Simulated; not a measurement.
# Charge state 0 of Br_P in BP (F-43m), part 2 of 2

Aim: the structure, spin and electronic states of Br_P in BP (F-43m) with charge 0. The model is a cell of 54 host atoms with 1 P taken out and 1 Br put in.

Plane-wave PAW DFT, r2SCAN; relaxation and single points of a defect supercell.

So far: Set-up; Geometry, r2SCAN.

## 3. Levels and charges at this geometry

Level of this step: plane-wave PAW DFT, r2SCAN; single point of a neutral defect supercell on the structure relaxed with r2SCAN; PAW set soft_1.

This run also reports how far each state near the gap is spread.

q0.point/input.yaml reads:

```yaml
crystal:
  checkpoint: "../q0.relax.run"
  host: checkpoint
basis:
  ecutwfc: 500
  xc_grid: 2
hamiltonian:
  xc: r2scan
  pseudopotentials: { kind: paw, paw: { folder: soft_1 } }
kpoints:
  mp_grid: { grid: [2, 2, 2], shift: [0.5, 0.5, 0.5] }
scf:
  occupations: { method: fixed }
  max_iter: 100
output:
  forces: true
  eigenvalues: true
  charged_corrections:
    epsilon: 9.31
    static_epsilon: 9.42
    defect_position: [0.25, 0.583333, 0.583333]
  eigenstates: { localisation: true }
  populations: true
  band_densities: [{ bands: [v1, v1] }, { bands: [c1, c1] }]
  write_density: true
  write_potential: true
  volumetric_format: npy
checkpoint:
  read: "../q0.relax.run"
  write: "../q0.point.run"
  compress: false
  write_wavefunctions: false
  write_every: 100000
```

Run with:

```sh
$ dft run input.yaml --threads 4 --pin off --max-ram 7536MiB --backend cpu --events-out ev --progress --plain --runs-dir out
```

Numbers of over 12 decimals in the logs are rounded to 6 here.

Log:

```text
[...]
crystal.checkpoint: the structure is that of <dir>, a `relax` run, at its step 7: its result, under r2scan at a charge of 0 e; 54 atoms read, 0 with a starting moment; crystal.structure_sha256 for this input is
[...]
Crystal: 54 atoms, lattice volume = 630.129 Å³
Basis set: ecut = 500 eV, 16049 PW (Γ), exchange–correlation on 144×144×144 points (8 copies of the dense FFT grid, shifted against one another)
Bands: 163, of which v1, the nominal top of the filled ones, is band 109 counted from 1 (108 counted from 0)
Symmetry: 1 space group operations
[...]
k-points: 4 of 8 (time reversal used)
[...]
SCF iter   1: F=—  HF=-26778.423750 eV  |F-HF|=—  |Δ(HF+E_count)|=         —  Δρ=7.28e-7  dr2=2.61e-9  dr2_τ=5.70e-11  ethr=3.81e-12  ⟨swp⟩=3.0  Hψ=1528  notcnv=0
[...]
SCF iter   2: F=-26778.423750 eV  HF=-26778.423750 eV  |F-HF|=5.68e-10  |Δ(HF+E_count)|=  9.35e-10  Δρ=4.52e-7  dr2=1.01e-9  dr2_τ=1.74e-11  ethr=1.20e-12  ⟨swp⟩=8.0  Hψ=3031  notcnv=0
SCF 1 converged in 2 iterations: F = -26778.423750 eV  dr2 = 1.01e-9
[...]
SCF converged after 2 iterations
Free energy (F): -26778.423750 eV
[...]
Internal energy: -26778.423750 eV  (E = F + TS)
E sigma→0 (E₀):  -26778.423750 eV
Fermi energy:    10.694336 eV
[...]
--- Forces (eV/Å), atoms counted from 1 ---
  atom   1  B      0.00054187     0.00148193     0.00016522
  atom   2  P      0.00017475    -0.00309666     0.00069484
  [... 7 atoms left out ...]
  atom  10  Br     0.00408414     0.00145390     0.01931716
  [... 1 atom left out ...]
  atom  12  P     -0.00082002    -0.00059464    -0.00550629
  [... 3 atoms left out ...]
  atom  16  P      0.00129313     0.00001206     0.00094052
  atom  17  B      0.01504216    -0.00143687    -0.00321536
  [... 10 atoms left out ...]
  atom  28  P     -0.00065664     0.00066081     0.00149953
  atom  29  B     -0.00265837     0.01617336    -0.00679003
  [... 3 atoms left out ...]
  atom  33  B      0.00729583     0.00656039     0.00232944
  [... 1 atom left out ...]
  atom  35  B     -0.00489895    -0.00626658    -0.00655292
  [... 12 atoms left out ...]
  atom  48  P     -0.01022056    -0.00015221     0.00242332
  [... 3 atoms left out ...]
  atom  52  P     -0.00770332     0.00066466    -0.00334236
  [... 2 atoms left out ...]
  max |Σ_I F_I| component: 2.28e-3 eV/Å
--- Band table (eV) ---
[...]
[... further k-points left out ...]
--- Löwdin populations: 54 sites ---
  site symbol       q [e]
     0      B      3.6388
     1      P      4.3010
  [... 7 atoms left out ...]
     9     Br      6.4091
  [... 1 atom left out ...]
    11      P      4.2859
  [... 3 atoms left out ...]
    15      P      4.2862
    16      B      3.5839
  [... 10 atoms left out ...]
    27      P      4.2861
    28      B      3.5838
  [... 3 atoms left out ...]
    32      B      3.5849
  [... 1 atom left out ...]
    34      B      3.5356
  [... 12 atoms left out ...]
    47      P      4.2750
  [... 3 atoms left out ...]
    51      P      4.2751
  [... 2 atoms left out ...]
  spilling = 0.009038 (of n_electrons = 218.000000)
--- Band densities, each state counted as filled ---
  window                                       electrons  max residual (eV)  cut levels
  bands: [v1, v1]                               2.000000             2.8e-9           0
  bands: [c1, c1]                               2.000000             2.0e-5           0
```

Wall time 27 s (4 threads of Arm Neoverse V1, shared host); peak memory 2.6 GiB; 1.7 min of CPU time.

From eigenstates.tsv, first k-point; energies on the run's zero. The participation number counts the atoms that a state is spread over, of 54; bands count from 0.

```tsv
spin	band	energy (eV)	occupation	participation	largest share on	share
both	103	8.035	2.00	52.0	B39	0.03
both	104	8.036	2.00	52.1	B11	0.03
both	105	8.215	2.00	50.1	B9	0.03
both	106	8.955	2.00	51.7	B9	0.03
both	107	8.956	2.00	51.8	B9	0.03
both	108	10.254	2.00	17.6	B33	0.12
both	109	10.994	0.00	41.0	B33	0.08
both	110	11.000	0.00	41.7	B29	0.06
both	111	11.085	0.00	32.3	B35	0.10
both	112	11.364	0.00	47.2	B33	0.05
both	113	11.366	0.00	47.3	B29	0.04
```

Under r2SCAN at the first k-point of a 2×2×2 shifted mesh, the highest filled state is spread over 18 of 54 atoms, and the lowest empty one, 0.74 eV above it, is spread over 41 of 54 atoms.

Valence electrons by atom (Löwdin), nearest atoms first, with the excess over far atoms of the same element, which can also hold differences between inequivalent host sites (the log counts sites from 0):

```tsv
atom	distance from the centre (Å)	electrons	excess
Br10	0.00	6.409	-
B35	2.18	3.536	-0.102
B17	2.26	3.584	-0.053
B29	2.26	3.584	-0.053
B33	2.26	3.585	-0.052
P12	3.22	4.286	-0.016
P16	3.22	4.286	-0.016
P28	3.22	4.286	-0.016
```

Smooth density of the highest filled band in the ac plane at fractional y = 0.583, through the centre, with atoms of P and Br within 0.45 Å of it.

Ten steps, logarithmic in the rise over the least value, from '_' (0.04 × 1e-2 Å⁻³) to '@' (4.23 × 1e-2 Å⁻³), each cell a mean:
```
======--------++++++==::::::::..::::--==++******------
::::::::::::..--++==--::::----..__::::..::==++++--..::
++==----==++==::--==--::..--==--....::..::--++**++--++
##**++++++****==--====--::::--==--::::..::==++**++--**
####****++++**++--==++++==::::::::::....::==++++++::++
%%%%##**++++++++++==++++++==::..::::::....--==++++::++
%%@@%%**++++++==++++==++++==--::--------::::--====::++
%%@@%%++**%%##**==++++==============++++====------..==
##%%##==##@@%%%%**==++++==------++++++++++++++==::..==
****++--%%@@%%##%%**==++++++==::--++==--==++****--..==
++==--::**@@@@%%@@%%++++++****==..----..::==++**==::--
----::__--##@@@@%%##**++++++++==::----..__::--====::--
----::..__::++**++++++**++++==--::--==--....::::::::--
++==--::::::--++**######****==::::==++==--::......::==
++**++------++**%%@@@@%%%%##++--::==++++==--....__..==
==++++==--==++**##%%%%%%%%##**==::==++++==::....____::
::--==------========++++++++**==::======--......______
__..::::----........::--------::..----::::..::--..____
..__..::--++++--::--==++++++**++====--::..::--====..__
........--++****++--==++++++****++****==--::--====::..
::::::....--++****==::--========++**##**++----::::....
====--::__..--++++==::..::----::--++####**++--::..::--
++++==--::__::==++++--..........::==**####**++--..--==
++++++==--::--==++++==::....::..::--++**####**++----==
```
Columns run along a (9.6 Å), rows up along c (9.6 Å). Atoms in or near the plane, at fractional coordinates: P at (0.25, 0.25), Br at (0.25, 0.58), P at (0.25, 0.92), P at (0.59, 0.25), P at (0.59, 0.58), P at (0.58, 0.92), P at (0.92, 0.25), P at (0.91, 0.58), P at (0.91, 0.92).

Smooth density of the lowest empty band in the ac plane at fractional y = 0.583, through the centre, with atoms of P and Br within 0.45 Å of it.

Ten steps, logarithmic in the rise over the least value, from '_' (0.05 × 1e-2 Å⁻³) to '@' (4.17 × 1e-2 Å⁻³), each cell a mean:
```
==++++==::::++**++++--::::------..________::==++======
::--========::--++==--::::----..__::::......--==::__..
::::::--==++++==++**++==--==++==..--==------==++==..::
--------==++##**==++++++========----==========++++--::
------====++####**--==++++++==--::::========++++++==--
++====++++****%%%%##====++++++--::--==++====++++++++==
****==++##%%####@@@@%%====****==--==++****++++++++++++
####++++%%@@@@##%%@@@@##++==**++====************++==++
######++**@@@@@@**##@@@@##++++++==++**********++==--++
######**++**++##@@##**######**----********++++++::--**
############++**@@@@**++******++::++******++++++==::++
++**########****%%@@##==--======--::==++++++========::
::==++**######**++**++==::::::--==--::--============--
==--==++**########**++--..__..--==++==::::--====--====
++++====++####%%%%%%##**==::..::==****==::::======--==
==++++--==**####%%%%%%**++==--::==++**++==::==++==----
--======--==**********++======::--==++++==----====--..
------======----====++++====--....--==----------....::
====--====++++--++++++++++++==--::++++--::::--==--::==
========++++****++++++++++++==----++**==--::::--==----
::--====++++******++++++++====--..==++++--::..::----::
::::::==++++********++======--::..::====--::..::------
==--::::==**********++======----....::------------====
++++==::::++####****++==----==--::__..::::--==++======
```
Columns run along a (9.6 Å), rows up along c (9.6 Å). Atoms in or near the plane, at fractional coordinates: P at (0.25, 0.25), Br at (0.25, 0.58), P at (0.25, 0.92), P at (0.59, 0.25), P at (0.59, 0.58), P at (0.58, 0.92), P at (0.92, 0.25), P at (0.91, 0.58), P at (0.91, 0.92).

Valence density in the ac plane at fractional y = 0.583, through the centre, with atoms of P and Br within 0.45 Å of it. It is the smooth field of the valence electrons, not physical close to the nuclei.

Ten even steps from '_' (0.1 e/Å³) to '@' (1.1 e/Å³), each cell a mean:
```
==----++**++--****==----++**++--****==--==++##++--++**
==::::--++==__..++++::::--++==....++++::::--++==....++
==::....::==--::====::....::==--..--==::....::==--::==
==..______::==****==::______::==****==::______::==****
==::________::==**++::________::==**==::______..::++**
--::..______..::--==--..______..::====--..______..--==
--::....::::::::::------::::..::::--==----::..::::----
--::::--**####++--::--====++======================++==
--::::==%%@@##@@##--::--++**++--++**==--==++**++--****
==::..::##%%..::%%**::..::++++....++++--::--++==..::++
==..____--%%**--%%%%--__..::==--..--==::....::==--::==
==::______--##@@@@##--______::==++**==::______::==++**
==::________::++**++::________::==**++::________::==**
==--..________..::::..________..::====--..______..::==
==--::::........::::::........::::--==----::....::::--
==--============--------==============================
==----++**++--++**==--==++**++--++**==----++**++--++**
==::::--++==..::++++--::--++++....++++--::--++==....++
==::....::==::..--==::....--==--..--==::....::==--::--
==::______::==****==::______::==++**==::______::==++**
==::________::++**++::________::==**++::________::==**
==--..______..::====--..______..::====--..______..::==
==----::....::::--==--::::....::::--==----::::..::::--
==============++==========================++++====++==
```
Columns run along a (9.6 Å), rows up along c (9.6 Å). Atoms in or near the plane, at fractional coordinates: P at (0.25, 0.25), Br at (0.25, 0.58), P at (0.25, 0.92), P at (0.59, 0.25), P at (0.59, 0.58), P at (0.58, 0.92), P at (0.92, 0.25), P at (0.91, 0.58), P at (0.91, 0.92).

## 4. Summary of results

```yaml
charge: 0
total_moment: none, the run has no spin polarisation
energy_gained_in_the_first_finished_relaxation_of_this_state_as_set_up: 3.33 eV, from the randomly displaced start
largest_displacement_from_the_ideal_sites: 0.30 Å
neighbours_of_br10: B 2.18, B 2.26, B 2.26, B 2.27, P 3.22, P 3.22, P 3.22, P 3.23, P 3.23, P 3.23, P 3.23, P 3.23, P 3.23, P 3.24 Å
move_of_br10_off_its_site: 0.00 Å
highest_filled_state_at_the_first_k_point: spread over 18 of 54 atoms
lowest_empty_state_at_the_first_k_point: 0.74 eV above it, spread over 41 of 54 atoms
```

At charge 0 the cell relaxes by 3.33 eV from its start (a figure that depends in part on that start) in its first finished relaxation; after the last one (r2SCAN) atoms stand up to 0.30 Å from the ideal sites; at the first k-point the highest filled state is spread over 18 of 54 atoms and the lowest empty one lies 0.74 eV above it. place-levels (r2SCAN) holds charge 0 at 0 μB (lowest) and 2 μB (0.17 eV over the lowest), and puts (+1/0) at 1.09 eV and (0/−1) at 1.58 eV (with band filling) above the valence top, with a gap of 1.41 eV. The energy fell by 3.325 eV from the randomly displaced start; against the sites as typed, B33 ends farthest off, by 0.30 Å, once the mean shift is taken out. What this leaves open: r2SCAN makes the gap too small and tends to spread out bound carriers.

[Logs are printed without paths, hosts, clocks, repeated set-up lines and the standing remarks that a program may print on its own settings, such as how far it seeks lower states.]

[Hosts, paths, dates, database ids (printed as entryN), source tags and the programs' standing remarks are cut or masked in the printed files.]

[A defect's name tells the site on which it was built; relaxed atoms can leave that site.]

[For some hosts the program warned that the k-mesh of the response run may be too coarse for force constants and the static dielectric constant; such warnings are not shown here.]
